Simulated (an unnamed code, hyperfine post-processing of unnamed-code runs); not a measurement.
# Hyperfine shifts in LiCrP2O7 from spin-polarised DFT, part 2 of 2

How far does Cr shift the 7Li, 31P and 17O resonances of LiCrP2O7 at 330 K?

DFT, PBEsol+U, plane-wave PAW, default files, collinear spin, scalar-relativistic.

So far. Step 2 (All moments parallel): Spin density in the ab plane at fractional z = 0.210, with atoms of Cr and P and O within 0.2 Å of it.

## 3. Reversing single moments

Above the ordering point the moments are not free: their couplings set the Weiss constant, which scales every shift. Reversing one ion measures these couplings, and shows at once how much of each shift that ion sends.

Contents of input.yaml:

```yaml
crystal:
  lattice:
    - [6.322982, 0.0, 0.0]
    - [0.856853, 6.286116, 0.0]
    - [2.695644, 0.185134, 6.27902]
  atoms:
    - { symbol: Cr, position: [0.9079963002, 0.359023156, 0.2152378789], spin: -2.4 }
    - { symbol: Cr, position: [0.0920036998, 0.640976844, 0.7847621211], spin: 2.4 }
    - { symbol: P, position: [0.7846818105, 0.8704453133, 0.2323422714] }
    - { symbol: P, position: [0.2153181895, 0.1295546867, 0.7676577286] }
    - { symbol: P, position: [0.6541194436, 0.6072238996, 0.6453153466] }
    - { symbol: P, position: [0.3458805564, 0.3927761004, 0.3546846534] }
    - { symbol: O, position: [0.0629357107, 0.9620316146, 0.7604800238] }
    - { symbol: O, position: [0.780494921, 0.6843920224, 0.7718270532] }
    - { symbol: O, position: [0.9484551077, 0.6683407969, 0.1176541301] }
    - { symbol: O, position: [0.4020947545, 0.5931522398, 0.789584051] }
    - { symbol: O, position: [0.5979052455, 0.4068477602, 0.210415949] }
    - { symbol: O, position: [0.7782677309, 0.4055681844, 0.5220258929] }
    - { symbol: O, position: [0.6488664984, 0.7951871482, 0.4723781684] }
    - { symbol: O, position: [0.0515448923, 0.3316592031, 0.8823458699] }
    - { symbol: O, position: [0.219505079, 0.3156079776, 0.2281729468] }
    - { symbol: O, position: [0.3511335016, 0.2048128518, 0.5276218316] }
    - { symbol: O, position: [0.9370642893, 0.0379683854, 0.2395199762] }
    - { symbol: O, position: [0.3906274954, 0.0498640234, 0.8599870986] }
    - { symbol: O, position: [0.6093725046, 0.9501359766, 0.1400129014] }
    - { symbol: O, position: [0.2217322691, 0.5944318156, 0.4779741071] }
    - { symbol: Li, position: [0.2943791106, 1.0038396149, 0.1643658797] }
    - { symbol: Li, position: [0.7056208894, -0.0038396149, 0.8356341203] }
magnetization:
  spin_polarized: true
kpoints:
  mp_grid: { grid: [4, 4, 4] }
scf:
  lower_state_search: "off"
  occupations: { method: fermi_dirac, width: 0.02 }
hamiltonian:
  xc: pbesol
  hubbard: [{ species: Cr, l: d, u_eff: 3.7 }]
output:
  efg:
    contact_densities: true
    quadrupole_moments_barn: { Cr: -0.15, O: -0.02558, Li: -0.0401 }
  forces: false
```

The run is started by

```bash
dft run input.yaml --threads 8 --pin off --max-ram 16384MiB --backend cpu --events-out ev --progress --plain --runs-dir out
```

What it wrote:

```text
[a pick of lines, long numbers rounded; other set-up, energy and force rows are left out]
[...]
atom   1  Cr V_zz =    -3.103004   η = 0.3492   by run symmetry: allowed   C_q = +11.2545 MHz
[...]
atom   2  Cr V_zz =    -3.103006   η = 0.3492   by run symmetry: allowed   C_q = +11.2546 MHz
[...]
atom   3  P  V_zz =    +4.860386   η = 0.7906   by run symmetry: allowed
[...]
atom   4  P  V_zz =    +4.860386   η = 0.7906   by run symmetry: allowed
[...]
atom   5  P  V_zz =    +6.120176   η = 0.1774   by run symmetry: allowed
[...]
atom   6  P  V_zz =    +6.120175   η = 0.1774   by run symmetry: allowed
[...]
atom   7  O  V_zz =    +9.804390   η = 0.3797   by run symmetry: allowed   C_q = -6.0642 MHz
[...]
atom   8  O  V_zz =   +10.483331   η = 0.3093   by run symmetry: allowed   C_q = -6.4842 MHz
[...]
atom   9  O  V_zz =    -9.298561   η = 0.9754   by run symmetry: allowed   C_q = +5.7514 MHz
[...]
atom  12  O  V_zz =    +9.996380   η = 0.5506   by run symmetry: allowed   C_q = -6.1830 MHz
[...]
atom  13  O  V_zz =   +13.916597   η = 0.2937   by run symmetry: allowed   C_q = -8.6077 MHz
[...]
atom  14  O  V_zz =    -9.298562   η = 0.9754   by run symmetry: allowed   C_q = +5.7514 MHz
[...]
atom  15  O  V_zz =   +10.483331   η = 0.3093   by run symmetry: allowed   C_q = -6.4842 MHz
[...]
atom  16  O  V_zz =   +13.916596   η = 0.2937   by run symmetry: allowed   C_q = -8.6077 MHz
[...]
atom  17  O  V_zz =    +9.804390   η = 0.3797   by run symmetry: allowed   C_q = -6.0642 MHz
[...]
atom  18  O  V_zz =    +8.496116   η = 0.2631   by run symmetry: allowed   C_q = -5.2550 MHz
[...]
atom  19  O  V_zz =    +8.496116   η = 0.2631   by run symmetry: allowed   C_q = -5.2550 MHz
[...]
atom  20  O  V_zz =    +9.996381   η = 0.5506   by run symmetry: allowed   C_q = -6.1830 MHz
[...]
atom  21  Li V_zz =    -0.113825   η = 0.7254   by run symmetry: allowed   C_q = +0.1104 MHz
[...]
atom  22  Li V_zz =    -0.113825   η = 0.7254   by run symmetry: allowed   C_q = +0.1104 MHz
[...]
Occupation matrices written to <dir>
```

The job ended after 42 s (8 threads of Arm Neoverse V2, shared host; peak memory 2.2 GiB; 5.3 min of CPU time).

The parallel state has -17926.0044 eV at zero smearing. Each flip reverses one ion with all its periodic images. It gives an energy and, by half the change of the contact field, the share of that set of ions in each shift at 330 K (ppm; atoms of one site can get unlike shares):

```tsv
atom reversed	energy (eV)	change (meV)	Li	P(1)	P(2)	O(1)	O(2)	O(3)	O(4)
Cr1	-17926.0007	3.7	-3.8 / 144	1430 / 3980	1990 / 2390	-3270 / 266	-4610 / 5.1	-2980 / -2930	-5060 / 23
```

In mean-field theory Θ = ΔE (S + 1) / (6 S k_B): Θ = 12 K. Couplings between an ion and its own images are missing, but in this cell they lie beyond the nearest magnetic neighbours. Θ = 0 is used for the shifts.

## 4. Cost against result

Spin transfer to the ligands hangs on how far the functional delocalises the open shell, so other levels show how much the fields depend on it.

Contact fields (T) with all moments parallel; times on 8 threads of Arm Neoverse V2, shared host.

```tsv
level	moment (μB)	time	Li	P(1)	P(2)	O(1)	O(2)	O(3)
PBEsol +U Cr 3.7 eV	6.00	29 s	0.0413	1.60	1.29	-0.884	-1.36	-1.74
LDA +U Cr 4.5 eV	6.00	27 s	0.0437	1.47	1.09	-1.16	-1.64	-2.19
PBEsol +U Cr 4.5 eV	6.00	29 s	0.0396	1.51	1.19	-1.01	-1.49	-1.92
```

## 5. Scaling to the paramagnet

The shift is δ = B · g μB (S + 1) / (3 k_B (T − Θ)) with g = 2; at 330 K and Θ = 0 K one tesla gives 3392 ppm. The anisotropy is a sum over point dipoles on the Cr ions, scaled alike; on atoms bound to Cr, spin in their own p shell adds an anisotropy that this leaves out.

```tsv
site	nucleus	δ_iso (ppm)	with the calculated Θ	reduced anisotropy (ppm)	asymmetry
Li	7Li	140	145	563	0.32
P(1)	31P	5410	5620	829	0.60
P(2)	31P	4380	4540	-722	0.57
O(1)	17O	-3000	-3110	2500	0.14
O(2)	17O	-4610	-4780	2410	0.09
O(3)	17O	-5910	-6130	-2160	0.55
O(4)	17O	-5030	-5220	2600	0.14
O(5)	17O	-3870	-4020	2520	0.17
O(6)	17O	1510	1570	-346	0.53
O(7)	17O	447	464	-373	0.74
```

The reduced anisotropy is δ_zz − δ_iso, with zz the principal value farthest from δ_iso. The Weiss constant adds its own doubt: exchange couplings from semilocal functionals with a U can miss even their sign, and a Θ lower by 100 K would lower every shift by 23 %.

7Li MAS at 7.05 T (116.7 MHz), 20 kHz, 330 K; contact and dipolar shift alone, no orbital or quadrupolar part; lines under 1.5 % of the strongest are left out. Lines of the NMR spectrum (strongest = 100):

```tsv
position (ppm)	label	intensity
-374.2	Li -3	4.7
-202.8	Li -2	27
-31.3	Li -1	100
140.1	Li centre	66
311.5	Li +1	36
482.9	Li +2	39
654.4	Li +3	12
825.8	Li +4	3.7
```

31P MAS at 7.05 T (121.6 MHz), 20 kHz, 330 K; contact and dipolar shift alone, no orbital or quadrupolar part; lines under 1.5 % of the strongest are left out. NMR lines, with heights relative to the strongest:

```tsv
position (ppm)	label	intensity
3555.7	P(2) -5	5.0
3720.1	P(2) -4	16
3884.6	P(2) -3	37
4049.0	P(2) -2	52
4213.5	P(2) -1	41
4377.9	P(2) centre	63
4542.3	P(2) +1	100
4591.6	P(1) -5	3.5
4706.8	P(2) +2	68
4756.1	P(1) -4	14
4871.2	P(2) +3	26
4920.5	P(1) -3	36
5035.7	P(2) +4	7.4
5084.9	P(1) -2	72
5249.4	P(1) -1	75
5413.8	P(1) centre	61
5578.3	P(1) +1	35
5742.7	P(1) +2	39
5907.2	P(1) +3	43
6071.6	P(1) +4	23
6236.0	P(1) +5	10
6400.5	P(1) +6	2.8
```

## 6. What came out

* spin of Cr: 1.50
* Weiss constant, mean field (rough, not used): 12 K
* 7Li contact shift at 330 K, Θ = 0 K: 140 ppm
* 31P contact shift at 330 K, Θ = 0 K: 5410, 4380 ppm
* 17O contact shift at 330 K, Θ = 0 K: -3000, -4610, -5910, -5030, -3870, 1510, 447 ppm

What this shows: At 330 K the Cr moments shift 7Li on Li by 140 ppm, 31P on P(1) by 5410 ppm, 31P on P(2) by 4380 ppm, 17O on O(1) by -3000 ppm, 17O on O(2) by -4610 ppm and 17O on O(3) by -5910 ppm, scaled with a pure Curie law. No measured Weiss constant is at hand, and the one from single flips is too rough to scale with, so the shifts are given for a pure Curie law; each 30 K of Θ would move them by about 9 %. The calculated Θ of 12 K would multiply them by 1.04. Over the levels shown that keep the moment, the field at Li runs from 0.0396 T (PBEsol +U Cr 4.5 eV) to 0.0437 T (LDA +U Cr 4.5 eV). 1 further run of this session (trial settings, or flips that did not finish) is not shown. All this holds only well above the ordering temperature and the strongest exchange, neither of which is computed. The orbital (chemical) shift and the pseudocontact shift from g anisotropy are not included. For anions bound to the magnetic ion the point-dipole anisotropy lacks the spin in their own p orbitals, and their lines are broad and relax fast. The dipole sum is for a spherical crystallite; bulk susceptibility, which broadens real lines, and quadrupolar couplings are left out.

[Logs are printed without paths, hosts, clocks, repeated set-up lines and the standing remarks that a program may print on its own settings, such as how far it seeks lower states.]

[Hosts, paths, dates, database ids (printed as entryN), source tags and the programs' standing remarks are cut or masked in the printed files.]
